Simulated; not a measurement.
# MnH2O2 (model structure): convergence and level of theory in optics

Settings are changed, step by step, from a base run on MnH2O2 (model structure). The cell was made here by substitution or stacking, whether or not such a phase is known.

Program: an electronic-structure code. Level of theory: DFT, PBE+U, plane-wave PAW, default files, scalar-relativistic, independent-particle optical response without local fields. Results are calculated unless marked as measured.

Report form: the programs' logs are mostly left out.

**1. Set-up**

The cell holds 5 atoms: 1 Mn, 2 O and 2 H. Its edges and angles: a = 3.164 Å, b = 3.164 Å, c = 31.699 Å, α = 90.0°, β = 90.0°, γ = 59.8°. All Mg replaced by Mn in a single layer of MgH2O2. Vacuum lies along c. The height across the vacuum is the one that the program set for its solve, not the one typed.

**2. Relaxation**

The structure was built or cut out here, so it is relaxed before any spectrum is computed.

This step: DFT, PBE+U, plane-wave PAW, default files, scalar-relativistic, relaxation.

Contents of input.yaml:

```yaml
crystal:
  lattice:
    - [3.16369879, 0.0, 0.0]
    - [1.59233085, 2.73376525, 0.0]
    - [0.0, 0.0, 19.97103023]
  atoms:
    - { symbol: Mn, position: [0.32734111, 0.33081311, 0.5], spin: 4.0 }
    - { symbol: O, position: [0.0, 0.0, 0.55225591] }
    - { symbol: O, position: [0.65815421, 0.65815421, 0.44774409] }
    - { symbol: H, position: [0.91421383, 0.07616783, 0.59888556] }
    - { symbol: H, position: [0.58198638, 0.74394038, 0.40111444] }
  periodic: [true, true, false]
magnetization:
  spin_polarized: true
kpoints:
  mp_grid: { grid: [10, 10, 1] }
scf:
  occupations: { method: fermi_dirac, width: 0.05 }
hamiltonian:
  xc: pbe
  pseudopotentials: { kind: paw }
  hubbard: [{ species: Mn, l: d, u_eff: 3.9 }]
output:
  forces: true
  stress: true
relax:
  f_tol: 0.02
  max_steps: 50
  cell: {}
```

Command:

```console
dft run input.yaml --threads 4 --pin off --max-ram 8192MiB --backend cpu --events-out ev --progress --plain --runs-dir out
```

Wall time 72 s (4 threads of Intel Xeon Platinum 8488C (Sapphire Rapids), shared host); peak memory 0.99 GiB; 4.2 min of CPU time.

With the open boundary the program solves in a cell lengthened to 31.7 Å along the normal; volumes below are of that cell.

The steps of the relaxation:

```
step  energy less that of the first step (eV)  largest force component (eV/Å)  volume (Å³)
   1                                   0.0000                          1.3161       274.16
   2                                  -0.2905                          0.4827       289.49
   3                                  -0.3648                          0.2527       306.22
   4                                  -0.3440                          1.1849       307.75
   5                                  -0.3698                          0.0766       306.93
   6                                  -0.3753                          0.0069       308.62
  7*                                  -0.4270                          0.0148       308.62
   8                                  -0.4283                          0.0966       313.98
   9                                  -0.4276                          0.0016       315.53
 10*                                  -0.4332                          0.0003       315.53
 10*                                  -0.4332                          0.0003       315.53
```

Relaxation steps marked * repeat the geometry before them on a plane-wave basis chosen anew for their cell, so energy and pressure can jump there. Relaxation step 4 was tried and not accepted.

Forces are held to the 2 operations that the run works with; a distortion that breaks them can't arise in this run.

```
cell as run  before  after  change
      a (Å)   3.164  3.391  +7.2 %
      b (Å)   3.164  3.391  +7.2 %
      γ (°)   59.78  59.98  +0.3 %
```

The atoms that moved most (Å, along periodic axes as changes of fractional coordinates times the final cell, across vacuum about the mean position):

```
atom      dx      dy      dz  length
  H5   0.079  -0.143  -0.060   0.174
  H4   0.084  -0.140   0.060   0.174
  O2  -0.077   0.084   0.025   0.116
  O3  -0.034   0.109  -0.025   0.116
 Mn1  -0.052   0.091   0.000   0.105
```

The relaxed structure:

```cif
data_structure
_symmetry_space_group_name_H-M 'P 1'
_symmetry_Int_Tables_number 1
_cell_length_a 3.3905
_cell_length_b 3.3905
_cell_length_c 31.6994
_cell_angle_alpha 90.000
_cell_angle_beta 90.000
_cell_angle_gamma 59.984
_cell_volume 315.53
loop_
_atom_site_label
_atom_site_type_symbol
_atom_site_fract_x
_atom_site_fract_y
_atom_site_fract_z
_atom_site_occupancy
Mn1 Mn 0.29634 0.36181 0.31501 1
O2 O 0.96303 0.02850 0.34871 1
O3 O 0.62966 0.69512 0.28131 1
H4 H 0.96298 0.02847 0.37920 1
H5 H 0.62968 0.69518 0.25081 1
```

The relaxation ends with a largest force component of 3.4e-4 eV/Å.

**3. Spectrum**

The spectrum is a sum over vertical transitions between filled and empty bands at the fixed density, so many empty bands are needed.

This step: DFT, PBE+U, plane-wave PAW, default files, scalar-relativistic, independent-particle optical response without local fields.

Contents of input.yaml:

```yaml
crystal:
  lattice:
    - [3.3904999965, -0.0060245319, 0.0]
    - [1.7012770313, 2.9327773498, 0.0]
    - [0.0, 0.0, 19.07]
  atoms:
    - { symbol: Mn, position: [0.2963448491, 0.3618093629, 0.5], spin: 4.0 }
    - { symbol: O, position: [-0.0369655249, 0.0284981988, 0.5560172469] }
    - { symbol: O, position: [0.6296560132, 0.6951197369, 0.4439827531] }
    - { symbol: H, position: [0.9629762406, 0.02847026, 0.6067116715] }
    - { symbol: H, position: [0.629683952, 0.6951779714, 0.3932883285] }
magnetization:
  spin_polarized: true
kpoints:
  mp_grid: { grid: [9, 9, 1] }
scf:
  occupations: { method: gaussian, width: 0.02 }
hamiltonian:
  xc: pbe
  pseudopotentials: { kind: paw }
  hubbard: [{ species: Mn, l: d, u_eff: 3.9 }]
output:
  optics:
    e_range: [0, 12]
    de: 0.05
    sigma: 0.1
    nscf_kmesh: { grid: [12, 12, 1] }
    bands: { spectra_wanted_up_to: 12 }
```

The job ended after 36 s (4 threads; peak memory 1.7 GiB).

Read-outs, printed or worked out from the files:

```
magnetization                                         : 5.000 μB
absolute magnetization                                : 5.000 μB
site moments                                          : 4.314, 0.02409, 0.02409, 0.003072, 0.003072 μB
static polarisability along x                         : 0.8887 Å
onset (0.5 % absorbance, or the direct gap if higher) : 3.488 eV
least direct gap on the mesh                          : 1.538 eV
bands summed                                          : 48
spectra valid up to                                   : 16.76 eV
program's estimate of the k-sum error in Im epsilon   : 0.13 %
electrons in the f-sum                                : 10.07
```

The absorbance of the free sheet, E ∥ x or y has structure finer than the step of the table below, so its rows give means over 0.5 eV, whole bins alone (the curve runs from 0 to 12 eV). Peaks (eV: height): 8.25: 5.65, 8.70: 6.00, 9.95: 3.93.

Table of absorbance of the free sheet, E ∥ x or y by photon energy; means over each step:

```
photon energy (eV)  absorbance of the free sheet, E ∥ x or y (%)
               1.0                                             0
               1.5                                        0.0119
               2.0                                         0.130
               2.5                                         0.419
               3.0                                         0.342
               3.5                                         0.738
               4.0                                          1.45
               4.5                                          1.15
               5.0                                          1.06
               5.5                                          1.40
               6.0                                          1.48
               6.5                                          2.59
               7.0                                          3.73
               7.5                                          4.18
               8.0                                          5.17
               8.5                                          4.96
               9.0                                          5.46
               9.5                                          3.56
              10.0                                          3.58
              10.5                                          3.41
              11.0                                          4.81
              11.5                                          5.43
```

**4. Sum at the mesh points, 12×12×1**

How good is the plain sum over mesh points?

input.yaml, as its differences from that of step 3:

```diff
@@ -27,2 +27,3 @@
     nscf_kmesh: { grid: [12, 12, 1] }
+    kdotp_interpolation: "off"
     bands: { spectra_wanted_up_to: 12 }
```

It took 21 s on 4 threads; peak memory 1.3 GiB.

The sum runs over mesh points 0.18 Å⁻¹ apart with no interpolation, so peaks are partly noise of the mesh and static values carry its error.

The absorbance of the free sheet has structure finer than the step of the table below, so its rows give means over 0.5 eV, whole bins alone (the curve runs from 0 to 12 eV). Peaks (eV: height): base run 8.25: 5.65, 8.70: 6.00, 9.95: 3.93; sum at the mesh points, 12×12×1 6.80: 3.82, 8.00: 6.29, 8.95: 6.18, 9.75: 4.96, 10.80: 5.11, 11.20: 5.86, 11.65: 6.71.

The runs together. Absorbance of the free sheet against photon energy; means over each step:

```
photon energy (eV)  base run (%)  sum at the mesh points, 12×12×1 (%)
               1.0             0                                    0
               1.5        0.0119                               0.0141
               2.0         0.130                                0.105
               2.5         0.419                                0.427
               3.0         0.342                                0.359
               3.5         0.738                                0.713
               4.0          1.45                                 1.45
               4.5          1.15                                 1.21
               5.0          1.06                                0.966
               5.5          1.40                                 1.46
               6.0          1.48                                 1.49
               6.5          2.59                                 2.67
               7.0          3.73                                 3.68
               7.5          4.18                                 4.03
               8.0          5.17                                 5.34
               8.5          4.96                                 4.90
               9.0          5.46                                 5.60
               9.5          3.56                                 3.37
              10.0          3.58                                 3.46
              10.5          3.41                                 3.54
              11.0          4.81                                 4.77
              11.5          5.43                                 5.63
```

The static polarisability stays at 0.889 Å and the least direct gap stays at 1.54 eV, in 57 % of the base run's time.

**5. Functional PBEsol**

Another local or semilocal functional on the same cell shows how much of the result is the choice of functional.

This step: DFT, PBEsol+U, plane-wave PAW, default files, scalar-relativistic, independent-particle optical response without local fields.

input.yaml, as its differences from that of step 4:

```diff
@@ -18,3 +18,3 @@
 hamiltonian:
-  xc: pbe
+  xc: pbesol
   pseudopotentials: { kind: paw }
@@ -27,3 +27,2 @@
     nscf_kmesh: { grid: [12, 12, 1] }
-    kdotp_interpolation: "off"
     bands: { spectra_wanted_up_to: 12 }
```

Elapsed: 37 s, on 4 threads; peak memory 1.7 GiB; 2.4 min of CPU time.

Numbers from this step:

```
site moments                                          : 4.303, 0.02217, 0.02217, 0.002888, 0.002888 μB
static polarisability along x                         : 0.9123 Å
onset (0.5 % absorbance, or the direct gap if higher) : 3.518 eV
strongest absorbance peak                             : 11.79 eV
peak absorbance                                       : 6.971 %
least direct gap on the mesh                          : 1.546 eV
spectra valid up to                                   : 16.74 eV
program's estimate of the k-sum error in Im epsilon   : 0.14 %
electrons in the f-sum                                : 10.17
```

The absorbance of the free sheet has structure finer than the step of the table below, so its rows give means over 0.5 eV, whole bins alone (the curve runs from 0 to 12 eV). Peaks (eV: height): base run 8.25: 5.65, 8.70: 6.00, 9.95: 3.93; functional PBEsol 8.20: 5.79, 8.70: 6.02, 11.80: 6.97.

The runs together. The absorbance of the free sheet by photon energy; means over each step:

```
photon energy (eV)  base run (%)  functional PBEsol (%)
               1.0             0                      0
               1.5        0.0119                 0.0113
               2.0         0.130                  0.106
               2.5         0.419                  0.445
               3.0         0.342                  0.373
               3.5         0.738                  0.681
               4.0          1.45                   1.61
               4.5          1.15                   1.28
               5.0          1.06                   1.13
               5.5          1.40                   1.56
               6.0          1.48                   1.63
               6.5          2.59                   2.77
               7.0          3.73                   3.78
               7.5          4.18                   4.32
               8.0          5.17                   5.30
               8.5          4.96                   5.03
               9.0          5.46                   5.52
               9.5          3.56                   3.66
              10.0          3.58                   3.65
              10.5          3.41                   3.60
              11.0          4.81                   4.97
              11.5          5.43                   5.67
```

The static polarisability goes from 0.889 to 0.912 Å, the least direct gap goes from 1.54 to 1.55 eV and the onset goes from 3.49 to 3.52 eV, at about the same cost.

**6. Runs side by side**

Times are for 4 threads of Intel Xeon Platinum 8488C (Sapphire Rapids), shared host. The series side by side:

```
no.                                                run  static polarisability along x (Å)  least direct gap on the mesh (eV)  time  memory (GiB)
  1                                           spectrum                             0.8887                              1.538  36 s           1.7
  2  sum at the mesh points, 12×12×1 (k not converged)                             0.8887                              1.538  21 s           1.3
  3                                  functional PBEsol                             0.9123                              1.546  37 s           1.7
```

**7. Summary of results**

- static polarisability along x: 0.889 Å
- onset (0.5 % absorbance, or the direct gap if higher): 3.49 eV

**Reading.** The static polarisability moves most in “functional PBEsol” (+3 %). It changes by under 1 % in “sum at the mesh points, 12×12×1”. The absorbance passes 0.5 % only at 3.49 eV, 1.95 eV above the least direct gap: the lowest transitions are weak or forbidden for this polarisation, or few states take part. Across the runs of step 6 the static polarisability along x runs from 0.889 Å (spectrum) to 0.912 Å (functional PBEsol), while the wall time spans a factor of 1.8. Excitons and phonon-assisted transitions are missing, and so are local fields. In the base run ε includes the program's bounded estimate of what the bands above those summed add. The magnetic state comes from one start and need not be the lowest. In the base run the cell is 19.1 Å high, and the in-plane polarisability is (ε − 1) times that height over 4π; a run in another cell uses its own height.

[Logs are printed without paths, hosts, clocks, repeated set-up lines and the standing remarks that a program may print on its own settings, such as how far it seeks lower states.]

[Hosts, paths, dates, database ids (printed as entryN), source tags and the programs' standing remarks are cut or masked in the printed files.]
